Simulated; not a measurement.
# BaNa2V2CoO8: which magnetic order is lowest, part 2 of 2

A self-consistent run ends on one state, which hangs on the start. Several orders of BaNa2V2CoO8 are therefore started and their energies compared.

Plane-wave spin-polarised DFT; first run at PBEsol with U = 3.5 eV on Co d and U = 3.2 eV on V d; each input names its own settings.

So far. Step 2 (Order 1, typed as ferro +++): The run ends ferromagnetic, with moments up to 2.56 μB; some typed moments fell under 0.15 μB.

**3. Start 2: ferri ++−**

Level of this step: PBEsol with U = 3.2 eV on V d and U = 3.5 eV on Co d; plane-wave spin-polarised DFT, collinear, default PAW files, self-consistent single point.

Opposed moments come next; the k mesh has the same density, so that energies compare.

The shells start from the occupation matrices of the lowest run so far, in the hope that the orders share one orbital state.

File input.yaml:

```yaml
crystal:
  lattice:
    - [5.5489, 0.0, 0.0]
    - [-2.77445, 4.8054883631, 0.0]
    - [0.0, 0.0, 7.0741]
  atoms:
    - { symbol: Na, position: [0.6666666667, 0.3333333333, 0.6659] }
    - { symbol: Na, position: [0.3333333333, 0.6666666667, 0.3341] }
    - { symbol: Ba, position: [0.0, 0.0, 0.0] }
    - { symbol: V, position: [0.3333333333, 0.6666666667, 0.7642], spin: 2.0 }
    - { symbol: V, position: [0.6666666667, 0.3333333333, 0.2358], spin: 2.0 }
    - { symbol: Co, position: [0.0, 0.0, 0.5], spin: -3.0 }
    - { symbol: O, position: [0.6666666667, 0.3333333333, 0.9981] }
    - { symbol: O, position: [0.3333333333, 0.6666666667, 0.0019] }
    - { symbol: O, position: [0.338, 0.169, 0.3193] }
    - { symbol: O, position: [0.831, 0.169, 0.3193] }
    - { symbol: O, position: [0.831, 0.662, 0.3193] }
    - { symbol: O, position: [0.169, 0.338, 0.6807] }
    - { symbol: O, position: [0.169, 0.831, 0.6807] }
    - { symbol: O, position: [0.662, 0.831, 0.6807] }
magnetization:
  spin_polarized: true
kpoints:
  mp_grid: { grid: [6, 6, 4] }
hamiltonian:
  xc: pbesol
  hubbard:
    occupation_matrices:
      a3_more:
        matrix:
          - [0.3705, 0.0, 0.0003, 0.0, 0.0]
          - [0.0, 0.3373, 0.0, 0.0, 0.0275]
          - [0.0003, 0.0, 0.3366, 0.0281, 0.0]
          - [0.0, 0.0, 0.0281, 0.343, 0.0]
          - [0.0, 0.0275, 0.0, 0.0, 0.343]
      a3_less:
        matrix:
          - [0.3577, 0.0, 0.0003, 0.0013, 0.0]
          - [0.0, 0.337, 0.0, 0.0, 0.0201]
          - [0.0003, 0.0, 0.3334, 0.0217, 0.0]
          - [0.0013, 0.0, 0.0217, 0.3173, 0.0]
          - [0.0, 0.0201, 0.0, 0.0, 0.3256]
      a4_more:
        matrix:
          - [0.3705, 0.0, 0.0003, 0.0, 0.0]
          - [0.0, 0.3373, 0.0, 0.0, 0.0275]
          - [0.0003, 0.0, 0.3366, 0.0281, 0.0]
          - [0.0, 0.0, 0.0281, 0.343, 0.0]
          - [0.0, 0.0275, 0.0, 0.0, 0.343]
      a4_less:
        matrix:
          - [0.3577, 0.0, 0.0003, 0.0013, 0.0]
          - [0.0, 0.337, 0.0, 0.0, 0.0201]
          - [0.0003, 0.0, 0.3334, 0.0217, 0.0]
          - [0.0013, 0.0, 0.0217, 0.3173, 0.0]
          - [0.0, 0.0201, 0.0, 0.0, 0.3256]
      a5_more:
        matrix:
          - [0.9932, 0.0, -0.0005, 0.0005, 0.0]
          - [0.0, 0.9882, 0.0, 0.0, -0.0036]
          - [-0.0005, 0.0, 0.9888, -0.0048, 0.0]
          - [0.0005, 0.0, -0.0048, 0.9934, 0.0]
          - [0.0, -0.0036, 0.0, 0.0, 0.9916]
      a5_less:
        matrix:
          - [0.8991, 0.0, 0.2341, -0.1191, 0.0]
          - [0.0, 0.2599, 0.0, 0.0, -0.2893]
          - [0.2341, 0.0, 0.1829, 0.0112, 0.0]
          - [-0.1191, 0.0, 0.0112, 0.0963, 0.0]
          - [0.0, -0.2893, 0.0, 0.0, 0.8687]
    sites:
      - { site: 3, l: d, u_eff: 3.2, starting_ns: [{ spin: up, occupation_matrix: a3_more }, { spin: down, occupation_matrix: a3_less }] }
      - { site: 4, l: d, u_eff: 3.2, starting_ns: [{ spin: up, occupation_matrix: a4_more }, { spin: down, occupation_matrix: a4_less }] }
      - { site: 5, l: d, u_eff: 3.5, starting_ns: [{ spin: up, occupation_matrix: a5_less }, { spin: down, occupation_matrix: a5_more }] }
    projectors: ortho-atomic
scf:
  occupations: { method: fermi_dirac, width: 0.1 }
  lower_state_search: "off"
checkpoint:
  write: ground.run
  compress: false
  write_wavefunctions: false
  write_every: 100000
output:
  write_density: true
  write_potential: true
  elf: true
  volumetric_format: npy
```

Started as:

```sh
dft run input.yaml --threads 8 --pin off --max-ram 16384MiB --backend cpu --events-out ev --progress --plain --runs-dir out
```

Numbers of over 12 decimals in the logs are rounded to 6 here.

Log:

```text
Warning: crystal.symmetry: narrowed to the stabiliser of the occupation matrices — unitary ops 12 → 4; lowered by the specified shells (site 3, l: d), (site 4, l: d), (site 5, l: d); largest admitted image defect 4.4e-16, smallest excluded 5.8e-1 — at a splitting's scale: the group the occupation matrices' own texture admits
[...]
Crystal: 14 atoms, lattice volume = 188.632 Å³
Basis set: ecut = 420 eV, 3659 PW (Γ)
Bands: 77, of which v1, the nominal top of the filled ones, is band 60 counted from 1 (59 counted from 0)
Symmetry: 4 space group operations
k-points: 47 of 144
[...]
Starting moments: Σ|m| = 7 μB on 3 of 14 sites
[...]
SCF iter   1: F=—  HF=-24168.965146 eV  |F-HF|=—  |Δ(HF+E_count)|=         —  Δρ=8.27e-2 (↑8.27e-2 ↓7.12e-2)  dr2=1.48e1  dr2_m=5.61e0  M=-2.945 μB ∫|m|=4.263 μB  β_m=0.30  ethr=3.10e-3  ⟨swp⟩=5.8  Hψ=28036  notcnv=0  defer=342
[...]
SCF iter  19: F=-24167.659001 eV  HF=-24167.659001 eV  |F-HF|=1.78e-8  |Δ(HF+E_count)|=   2.48e-8  Δρ=1.98e-6 (↑1.98e-6 ↓1.27e-6)  dr2=2.18e-8  dr2_m=8.97e-10  M=-3.000 μB ∫|m|=3.065 μB  ethr=1.12e-11  ⟨swp⟩=1.9  Hψ=20421  notcnv=0
SCF 1 converged in 19 iterations: F = -24167.659001 eV  dr2 = 2.18e-8
[...]
SCF converged after 19 iterations
an eigenvalue changed by more than its tolerance at an iteration that met the thresholds in force, so the SCF went on 2 times, its first undamped step at iteration 17: the last check found none over its tolerance
Magnetization: -3.0000 μB (58.0000 up, 61.0000 down)
Absolute magnetization: 3.0633 μB (∫|ρ↑−ρ↓|, with the PAW one-centre terms)
[...]
Per-site moments (μB) at R_I (Å): [(0.000137504, 0.96938160825), (0.000137504, 0.969382), (-0.000108546, 1.147625), (-0.045140, 0.693624347625), (-0.045140, 0.693624347625), (-2.555848, 0.852612), (0.00332365, 0.693624347625), (0.00332365, 0.693624347625), (-0.024228, 0.695577), (-0.024228, 0.695577), (-0.024378, 0.695577), (-0.024378, 0.695577), (-0.024228, 0.695577), (-0.024228, 0.695577)]
Free energy (F): -24167.659001 eV
[...]
Internal energy: -24167.658999 eV  (E = F + TS)
E sigma→0 (E₀):  -24167.659000 eV
Entropy (-TS):   -0.000002 eV (-0.000 meV/atom)
Fermi energy:    7.889122 eV
[...]
--- Specified on-site occupations, and those of the state reported ---
  electrons in the specified blocks: 14.0649 specified, 14.0649 found
  site 3 (l=d) ↑: largest change of an orbital's occupation 0.0275; electrons 1.7304 specified, 1.6710 found; spectral distance 0.0297
[...]
site 4 (l=d) ↓: largest change of an orbital's occupation 0.0275; electrons 1.6710 specified, 1.7304 found; spectral distance 0.0297
[...]
--- Band table (eV; the first three rows and the last of 94) ---
  k-point 0 ↑: bands = [... 56 lower, 5.9053, 6.2348, 9.0775, 10.0977, 10.1982, 10.2364, 10.2499, 10.4221, ... 13 higher]
  k-point 1 ↑: bands = [... 56 lower, 6.0514, 6.2427, 9.1092, 10.1074, 10.2027, 10.2342, 10.2489, 10.4093, ... 13 higher]
  k-point 2 ↑: bands = [... 56 lower, 6.1387, 6.2518, 9.1411, 10.1212, 10.2085, 10.2246, 10.2400, 10.3996, ... 13 higher]
  k-point 46 ↓: bands = [... 56 lower, 5.4354, 5.6423, 5.7811, 5.9794, 6.0215, 10.0389, 10.1595, 10.2071, ... 13 higher]
Occupation matrices written to <dir>
```

Run time: 25 s. Hardware: 8 threads of Arm Neoverse V2, shared host; peak memory 1.8 GiB.

Site moment by atom:

```tsv
atom	site moment (μB)
Na1	0.00
Na2	0.00
Ba3	0.00
V4	-0.05
V5	-0.05
Co6	-2.56
O7	0.00
O8	0.00
O9	-0.02
O10	-0.02
O11	-0.02
O12	-0.02
O13	-0.02
O14	-0.02
```

The run ends ferromagnetic, with moments up to 2.56 μB; some typed moments fell under 0.15 μB.

Spin density in the ac plane at fractional y = 0.333, with atoms of Na and V and O within 0.2 Å of it.

Ten even steps from '0' (-0.067 e/Å³) to '9' (0.007 e/Å³), each cell a mean:
```
999999999999999
999999999999999
998899999999999
988899999999999
888889999999999
874588999999999
861378999999999
887789999999999
998999999999999
988899999999999
988889999999999
998898899889988
899998888878888
899988886425788
899998885103788
999998888657888
999999888888888
999999999999999
999999999999999
```
Columns run along a (5.5 Å), rows up along c (7.1 Å). Atoms in or near the plane, at fractional coordinates: Na at (0.67, 0.67), V at (0.67, 0.24), O at (0.67, 0.00), O at (0.17, 0.68).

Valence density in the ac plane at fractional y = 0.333, with atoms of Na and V and O within 0.2 Å of it. It is the smooth field of the valence electrons, not physical close to the nuclei.

Values in e/Å³, 19 rows by 15 columns, each cell a mean:
```
 0  0  0  0  0  0  0  0  1  4  5  3  1  0  0
 0  0  0  0  0  0  0  0  0  1  2  1  0  0  0
 0  0  0  0  0  0  0  0  0  0  0  0  0  0  0
 0  0  1  1  0  0  0  0  0  0  0  0  0  0  0
 0  2  3  2  1  0  0  0  0  2  3  1  0  0  0
 1  3  6  5  2  0  0  0  1 10 13  5  0  0  0
 1  3  5  4  1  0  0  0  2 11 15  6  0  0  0
 0  1  2  1  1  0  0  0  0  3  4  1  0  0  0
 0  0  0  0  0  0  0  0  0  0  0  0  0  0  0
 0  0  0  0  0  0  0  0  0  0  0  0  0  0  0
 0  0  0  0  0  0  0  0  0  0  0  0  0  0  0
 0  0  0  0  0  0  0  0  0  0  0  0  0  0  0
 0  0  0  0  0  1  1  1  1  2  3  1  1  1  1
 0  0  0  0  0  0  1  1  2  8 10  5  1  1  1
 0  0  0  0  0  0  0  0  3 10 13  6  1  0  0
 0  0  0  0  0  0  0  0  1  5  6  3  1  0  0
 0  0  0  0  0  0  0  0  1  1  2  1  0  0  0
 0  0  0  0  0  0  0  0  1  3  3  2  0  0  0
 0  0  0  0  0  0  0  0  2  5  7  3  1  0  0
```
Columns run along a (5.5 Å), rows up along c (7.1 Å). Atoms in or near the plane, at fractional coordinates: Na at (0.67, 0.67), V at (0.67, 0.24), O at (0.67, 0.00), O at (0.17, 0.68).

ELF in the ac plane at fractional y = 0.333, with atoms of Na and V and O within 0.2 Å of it. It is the smooth field of the valence electrons, not physical close to the nuclei.

Ten even steps from '0' (0.01) to '9' (0.84), each cell a mean:
```
000000169889830
000000048999720
122210013554200
478763000010001
899996102564003
995797105546304
897896106546303
689973003665101
146530000120000
001100110000010
200013542001354
620047872111478
730158962563489
730158844886368
510036625888346
100002203775112
000000012443210
000000158888730
000000169758840
```
Columns run along a (5.5 Å), rows up along c (7.1 Å). Atoms in or near the plane, at fractional coordinates: Na at (0.67, 0.67), V at (0.67, 0.24), O at (0.67, 0.00), O at (0.17, 0.68).

**4. Order 3, typed as ferri +−+**

The density is converged from the given moments; the state reached depends on that start.

The shells start from the occupation matrices of the lowest run so far, in the hope that the orders share one orbital state.

Edit input.yaml of step 3 so:

```diff
@@ -10,4 +10,4 @@
     - { symbol: V, position: [0.3333333333, 0.6666666667, 0.7642], spin: 2.0 }
-    - { symbol: V, position: [0.6666666667, 0.3333333333, 0.2358], spin: 2.0 }
-    - { symbol: Co, position: [0.0, 0.0, 0.5], spin: -3.0 }
+    - { symbol: V, position: [0.6666666667, 0.3333333333, 0.2358], spin: -2.0 }
+    - { symbol: Co, position: [0.0, 0.0, 0.5], spin: 3.0 }
     - { symbol: O, position: [0.6666666667, 0.3333333333, 0.9981] }
@@ -72,4 +72,4 @@
       - { site: 3, l: d, u_eff: 3.2, starting_ns: [{ spin: up, occupation_matrix: a3_more }, { spin: down, occupation_matrix: a3_less }] }
-      - { site: 4, l: d, u_eff: 3.2, starting_ns: [{ spin: up, occupation_matrix: a4_more }, { spin: down, occupation_matrix: a4_less }] }
-      - { site: 5, l: d, u_eff: 3.5, starting_ns: [{ spin: up, occupation_matrix: a5_less }, { spin: down, occupation_matrix: a5_more }] }
+      - { site: 4, l: d, u_eff: 3.2, starting_ns: [{ spin: up, occupation_matrix: a4_less }, { spin: down, occupation_matrix: a4_more }] }
+      - { site: 5, l: d, u_eff: 3.5, starting_ns: [{ spin: up, occupation_matrix: a5_more }, { spin: down, occupation_matrix: a5_less }] }
     projectors: ortho-atomic
@@ -83,6 +83 @@
   write_every: 100000
-output:
-  write_density: true
-  write_potential: true
-  elf: true
-  volumetric_format: npy
```

Log:

```text
[...]
Crystal: 14 atoms, lattice volume = 188.632 Å³
Basis set: ecut = 420 eV, 3659 PW (Γ)
Bands: 77, of which v1, the nominal top of the filled ones, is band 60 counted from 1 (59 counted from 0)
Symmetry: 2 space group operations
k-points: 47 of 144 (time reversal used)
[...]
Starting moments: Σ|m| = 7 μB on 3 of 14 sites
[...]
Free energy (F): -24167.659001 eV
[...]
Internal energy: -24167.658999 eV  (E = F + TS)
E sigma→0 (E₀):  -24167.659000 eV
Entropy (-TS):   -0.000002 eV (-0.000 meV/atom)
Fermi energy:    7.889124 eV
[...]
--- Specified on-site occupations, and those of the state reported ---
  electrons in the specified blocks: 14.0649 specified, 14.0648 found
[...]
Occupation matrices written to <dir>
[key lines of the parts left out:]
SCF converged after 17 iterations
Magnetization: 3.0000 μB (61.0000 up, 58.0000 down)
```

Run time: 28 s. Hardware: 8 threads; peak memory 1.7 GiB; 3.7 min of CPU time.

Site moment by atom:

```tsv
atom	site moment (μB)
Na1	0.00
Na2	0.00
Ba3	0.00
V4	0.05
V5	0.05
Co6	2.56
O7	0.00
O8	0.00
O9	0.02
O10	0.02
O11	0.02
O12	0.02
O13	0.02
O14	0.02
```

The run ends ferromagnetic, with moments up to 2.56 μB; some typed moments fell under 0.15 μB.

**5. Ranking**

Lowest of the starts tried; no proof of the ground state; magnetic atoms are those with over 0.25 μB in the lowest state with moments; «order kept» is no where a typed moment turned over or fell under 0.15 μB. Ranking, by row:

```tsv
typed order	final state	order kept	energy over the lowest (meV an atom)	energy (meV a magnetic atom)	largest moment (μB)	net moment (μB a cell)	atoms
ferro +++	ferromagnetic	no	0	0	2.556	3	14
ferri ++-	ferromagnetic	no	0	0	2.556	-3	14
ferri +-+	ferromagnetic	no	0	0	2.556	3	14
```

**6. What came out**

```json
{
  "lowest state found": "ferromagnetic (typed ferro +++)",
  "largest site moment in that state": "2.56 μB",
  "net moment a cell in that state": "3 μB"
}
```

What this shows: Of the runs that finished, the ferromagnetic state from the start «ferro +++» lies lowest, with moments up to 2.56 μB. A coupling run on the lowest state with moments reads a negative rotation (-0.023 meV a cell at q = (0.00, 0.00, -0.50) of its cell, a point of a coarse mesh), so another order, collinear or not, may lie lower; for orders in the ranking the self-consistent energies outweigh this reading.

To bear in mind: Only 1 distinct end states were reached, which is no proof of the ground state: further patterns and wavevectors are not in the ranking. The cell is a database entry; whether it is the phase that this substance takes at low temperature was not checked, so the results belong to this structure alone.

[Logs and program files are shortened in this print: banners, set-up blocks, solver, clock and traceback lines can be left out without a mark of their own.]

[Logs are printed without paths, hosts, clocks, repeated set-up lines and the standing remarks that a program may print on its own settings, such as how far it seeks lower states.]

[Hosts, paths, dates, database ids (printed as entryN), source tags and the programs' standing remarks are cut or masked in the printed files.]

[Where a cell is said to come from a database of computed structures, the database is the Materials Project.]
